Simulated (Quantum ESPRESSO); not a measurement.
# Carriers in SnO2, part 4 of 7

Aim: where do the bands of SnO2 have their extrema, how heavy are electrons and holes, and what Seebeck coefficient follows?

Quantum ESPRESSO 7.5; DFT PBEsol, scalar-relativistic, plane waves, GBRV ultrasoft pseudopotentials.

So far, gap on the ground-state mesh (eV): step 2 (a first look on a coarse mesh) 1.78; step 3 (relaxing the structure) 2.08. The relaxed cell has a = 8.897 Å (conventional setting).

**5. Bands over the whole zone**

A mesh of 8×8×8 points at fixed density shows where the extrema lie and feeds the interpolation.

File nscf.in:

```
&CONTROL
  verbosity = 'high'
  calculation = 'nscf'
  prefix      = 'x'
  outdir      = './tmp'
  pseudo_dir  = './pseudo'
/
&SYSTEM
  nbnd = 70
  ibrav       = 0
  nat         = 12
  ntyp        = 2
  ecutwfc     = 45.0
  ecutrho     = 270.0
  occupations = 'fixed'
/
&ELECTRONS
  diago_full_acc = .true.
  diago_thr_init = 1.0d-9
  conv_thr         = 1.0d-12
  mixing_beta      = 0.7
  electron_maxstep = 100
/
ATOMIC_SPECIES
 Sn    118.7100  Sn.upf
 O      15.9990  O.upf
CELL_PARAMETERS angstrom
     0.000000000    4.448377081    4.448377081
     4.448377081    0.000000000    4.448377081
     4.448377081    4.448377081    0.000000000
ATOMIC_POSITIONS crystal
 Sn     0.125000000   0.125000000   0.625000000
 Sn     0.625000000   0.125000000   0.125000000
 Sn     0.125000000   0.625000000   0.125000000
 Sn     0.125000000   0.125000000   0.125000000
 O      0.889881770   0.889881770   0.889881770
 O      0.889881770   0.330354691   0.889881770
 O      0.889881770   0.889881770   0.330354691
 O      0.330354691   0.889881770   0.889881770
 O      0.919645309   0.360118230   0.360118230
 O      0.360118230   0.360118230   0.919645309
 O      0.360118230   0.919645309   0.360118230
 O      0.360118230   0.360118230   0.360118230
K_POINTS automatic
 8 8 8 0 0 0
```

Run with:

```sh
> OMP_NUM_THREADS=1 mpirun -n 4 pw.x -nk 4 -in nscf.in > nscf.out
```

Log:

```text
[banner, memory and clock lines left out]
Program PWSCF v.7.5

     Atomic positions and unit cell read from directory:
     ./tmp/x.save/

     Message from routine setup:
     using ibrav=0 with symmetry is DISCOURAGED, use correct ibrav instead

     G-vector sticks info

     bravais-lattice index     =            0
     lattice parameter (alat)  =      11.8882  a.u.
     unit-cell volume          =    1188.0409 (a.u.)^3
     number of atoms/cell      =           12
     number of atomic types    =            2
     number of electrons       =       104.00
     number of Kohn-Sham states=           70
     kinetic-energy cutoff     =      45.0000  Ry
     charge density cutoff     =     270.0000  Ry
     Exchange-correlation= SLA  PW   PSX  PSC
                           (   1   4  10   8   0   0   0)

     celldm(1)=  11.888182  celldm(2)=   0.000000  celldm(3)=   0.000000
     celldm(4)=   0.000000  celldm(5)=   0.000000  celldm(6)=   0.000000

     crystal axes: (cart. coord. in units of alat)
               a(1) = (   0.000000   0.707107   0.707107 )
               a(2) = (   0.707107   0.000000   0.707107 )
               a(3) = (   0.707107   0.707107   0.000000 )

     reciprocal axes: (cart. coord. in units 2 pi/alat)
               b(1) = ( -0.707107  0.707107  0.707107 )
               b(2) = (  0.707107 -0.707107  0.707107 )
               b(3) = (  0.707107  0.707107 -0.707107 )

     PseudoPot. # 1 for Sn read from file:
     ./pseudo/Sn.upf
     Pseudo is Ultrasoft + core correction, Zval = 14.0
     Using radial grid of  891 points,  6 beta functions with:
                l(1) =   0
                l(2) =   0
                l(3) =   1
                l(4) =   1
                l(5) =   2
                l(6) =   2
     Q(r) pseudized with  8 coefficients,  rinner =    1.350   1.350   1.350
                                                       1.350   1.350

     PseudoPot. # 2 for O  read from file:
     ./pseudo/O.upf
     Pseudo is Ultrasoft + core correction, Zval =  6.0
     Using radial grid of  737 points,  5 beta functions with:
                l(1) =   0
                l(2) =   0
                l(3) =   1
                l(4) =   1
                l(5) =   2
     Q(r) pseudized with  8 coefficients,  rinner =    0.900   0.900   0.900
                                                       0.900   0.900

     atomic species   valence    mass     pseudopotential
     Sn               14.00   118.71000     Sn( 1.00)
     O                 6.00    15.99900     O ( 1.00)

     48 Sym. Ops., with inversion, found (24 have fractional translation)

   Cartesian axes

     site n.     atom                  positions (alat units)
         1        Sn     tau(   1) = (   0.5303301   0.5303301   0.1767767  )
         2        Sn     tau(   2) = (   0.1767767   0.5303301   0.5303301  )
         3        Sn     tau(   3) = (   0.5303301   0.1767767   0.5303301  )
         4        Sn     tau(   4) = (   0.1767767   0.1767767   0.1767767  )
         5        O      tau(   5) = (   1.2584829   1.2584829   1.2584829  )
         6        O      tau(   6) = (   0.8628375   1.2584829   0.8628375  )
         7        O      tau(   7) = (   0.8628375   0.8628375   1.2584829  )
         8        O      tau(   8) = (   1.2584829   0.8628375   0.8628375  )
         9        O      tau(   9) = (   0.5092841   0.9049295   0.9049295  )
        10        O      tau(  10) = (   0.9049295   0.9049295   0.5092841  )
        11        O      tau(  11) = (   0.9049295   0.5092841   0.9049295  )
        12        O      tau(  12) = (   0.5092841   0.5092841   0.5092841  )

   Crystallographic axes

     site n.     atom                  positions (cryst. coord.)
         1        Sn     tau(   1) = (  0.1250000  0.1250000  0.6250000  )
         2        Sn     tau(   2) = (  0.6250000  0.1250000  0.1250000  )
         3        Sn     tau(   3) = (  0.1250000  0.6250000  0.1250000  )
         4        Sn     tau(   4) = (  0.1250000  0.1250000  0.1250000  )
         5        O      tau(   5) = (  0.8898818  0.8898818  0.8898818  )
         6        O      tau(   6) = (  0.8898818  0.3303547  0.8898818  )
         7        O      tau(   7) = (  0.8898818  0.8898818  0.3303547  )
         8        O      tau(   8) = (  0.3303547  0.8898818  0.8898818  )
         9        O      tau(   9) = (  0.9196453  0.3601182  0.3601182  )
        10        O      tau(  10) = (  0.3601182  0.3601182  0.9196453  )
        11        O      tau(  11) = (  0.3601182  0.9196453  0.3601182  )
        12        O      tau(  12) = (  0.3601182  0.3601182  0.3601182  )

     number of k points=    29
                       cart. coord. in units 2pi/alat
        k(    1) = (   0.0000000   0.0000000   0.0000000), wk =   0.0039062
        k(    2) = (   0.0883883   0.0883883  -0.0883883), wk =   0.0312500
        k(    3) = (   0.1767767   0.1767767  -0.1767767), wk =   0.0312500
        k(    4) = (   0.2651650   0.2651650  -0.2651650), wk =   0.0312500
        k(    5) = (  -0.3535534  -0.3535534   0.3535534), wk =   0.0156250
        k(    6) = (   0.1767767   0.0000000   0.0000000), wk =   0.0234375
        [...]

                       cryst. coord.
        k(    1) = (   0.0000000   0.0000000   0.0000000), wk =   0.0039062
        k(    2) = (   0.0000000   0.0000000   0.1250000), wk =   0.0312500
        k(    3) = (   0.0000000   0.0000000   0.2500000), wk =   0.0312500
        k(    4) = (  -0.0000000  -0.0000000   0.3750000), wk =   0.0312500
        k(    5) = (  -0.0000000  -0.0000000  -0.5000000), wk =   0.0156250
        k(    6) = (   0.0000000   0.1250000   0.1250000), wk =   0.0234375
        [...]

     Dense  grid:    89115 G-vectors     FFT dimensions: (  64,  64,  64)

     Smooth grid:    48455 G-vectors     FFT dimensions: (  60,  60,  60)

     Dynamical RAM for                 wfc:       6.47 MB

     Dynamical RAM for     wfc (w. buffer):       6.47 MB

     Dynamical RAM for           str. fact:       2.72 MB

     Dynamical RAM for           local pot:       0.00 MB

     Dynamical RAM for          nlocal pot:      16.26 MB

     Dynamical RAM for                qrad:       2.64 MB

     Dynamical RAM for          rho,v,vnew:      10.08 MB

     Dynamical RAM for           G-vectors:       5.47 MB

     Dynamical RAM for          h,s,v(r/c):       0.90 MB

     Dynamical RAM for          <psi|beta>:       0.19 MB

     Dynamical RAM for                 psi:      12.94 MB

     Dynamical RAM for                hpsi:      12.94 MB

     Dynamical RAM for                spsi:      12.94 MB

     Dynamical RAM for      wfcinit/wfcrot:      13.05 MB

     Dynamical RAM for           addusdens:      66.97 MB

     Check: negative core charge=   -0.000003

     The potential is recalculated from file :
     ./tmp/x.save/charge-density

     Starting wfcs are   68 randomized atomic wfcs +    2 random wfcs

     Band Structure Calculation
     Davidson diagonalization with overlap

     Computing kpt #:     1  of     8 on this pool

     Computing kpt #:     2  of     8 on this pool

     Computing kpt #:     3  of     8 on this pool

     Computing kpt #:     4  of     8 on this pool

     Computing kpt #:     5  of     8 on this pool

     Computing kpt #:     6  of     8 on this pool

     Computing kpt #:     7  of     8 on this pool

     Computing kpt #:     8  of     8 on this pool

     ethr =  1.00E-09,  avg # of iterations = 47.8

     End of band structure calculation

          k = 0.0000 0.0000 0.0000 (  5985 PWs)   bands (ev):

   -14.9639 -14.9639 -14.9639 -14.3954 -14.1274 -14.1274 -13.9630 -13.9630
   -13.9630 -13.9444 -13.9444 -13.9444 -13.8871 -13.8871 -13.7536 -13.7536
   -13.7536 -13.7131 -13.7131 -13.7131 -12.3875 -11.4427 -10.8227 -10.8227
   -10.8227  -9.1427  -9.1427  -9.1427  -0.7811  -0.7811  -0.7811   0.7642
     0.7642   1.3677   1.6730   3.1353   3.1353   3.1353   3.3796   3.3796
     3.3796   4.8747   4.8747   5.1925   5.1925   5.1925   5.2536   5.2536
     5.2536   5.6595   5.6595   5.6595   7.7388  11.2042  11.2042  11.2042
    11.7196  11.7196  11.7196  14.5893  16.3813  16.3813  16.8825  17.3126
    17.3126  17.3126  17.4064  17.4064  17.4224  17.4224

          k = 0.0884 0.0884-0.0884 (  6057 PWs)   bands (ev):

   -14.9609 -14.9374 -14.9374 -14.3782 -14.1332 -14.1332 -13.9696 -13.9696
   -13.9628 -13.9591 -13.9591 -13.9448 -13.8941 -13.8941 -13.7725 -13.7556
   -13.7556 -13.7309 -13.7309 -13.7136 -12.3658 -11.4743 -10.8451 -10.7488
   -10.7488  -9.2009  -9.2009  -9.1224  -0.7627  -0.7627  -0.6938   0.8430
     0.8430   1.3662   1.7057   3.0041   3.1203   3.1203   3.3437   3.3437
     3.4007   4.7861   4.7861   5.1130   5.1413   5.1413   5.1625   5.2708
     5.2708   5.6203   5.6384   5.6384   7.9900  11.2351  11.2607  11.2607
    11.7300  11.9126  11.9126  14.6317  16.2888  16.2888  16.7424  16.9233
    16.9233  17.3021  17.3945  17.3945  17.4517  17.8673

          k = 0.1768 0.1768-0.1768 (  6069 PWs)   bands (ev):

[...]
16.4959  17.3774  17.5229  17.5899  17.5899  17.9092

          k = 0.2652 0.2652-0.2652 (  6089 PWs)   bands (ev):

[...]
16.3107  17.5589  17.5947  17.8407  17.8562  17.8562

     [... levels at further points cut ...]
          k =-0.7071 0.3536 0.0000 (  6032 PWs)   bands (ev):

   -14.7403 -14.7403 -14.5410 -14.5410 -14.3043 -14.3043 -14.0719 -14.0719
   -13.9700 -13.9700 -13.9562 -13.9562 -13.9022 -13.9022 -13.8690 -13.8690
   -13.8016 -13.8016 -13.7675 -13.7675 -11.9526 -11.9526 -10.5265 -10.5265
    -9.8923  -9.8923  -9.4144  -9.4144  -0.5562  -0.5562   0.5821   0.5821
     2.0275   2.0275   2.1699   2.1699   2.3355   2.3355   2.9134   2.9134
     3.9906   3.9906   4.3601   4.3601   4.8257   4.8257   4.9300   4.9300
     5.3082   5.3082   5.5010   5.5010  10.4520  10.4520  11.7162  11.7162
    13.1332  13.1332  14.3330  14.3330  15.0636  15.0636  15.8677  15.8677
    16.4267  16.4267  17.5495  17.5495  18.0330  18.0330

     highest occupied, lowest unoccupied level (ev):     5.6595    7.7388

     XML data file, pseudopotentials, collected wavefunctions
```

Wall time 73 s (4 MPI ranks of Arm Neoverse V2, shared host); peak memory 0.13 GiB.

This step gave:

```yaml
gap_on_the_band_mesh: 2.079 eV
```

(Continued in part 5 of 7.)

[Launcher and loader lines and one remark on files are left out of these logs.]

[Logs are printed without paths, hosts, clocks, repeated set-up lines and the standing remarks that a program may print on its own settings, such as how far it seeks lower states.]

[Hosts, paths, dates, database ids (printed as entryN), source tags and the programs' standing remarks are cut or masked in the printed files.]
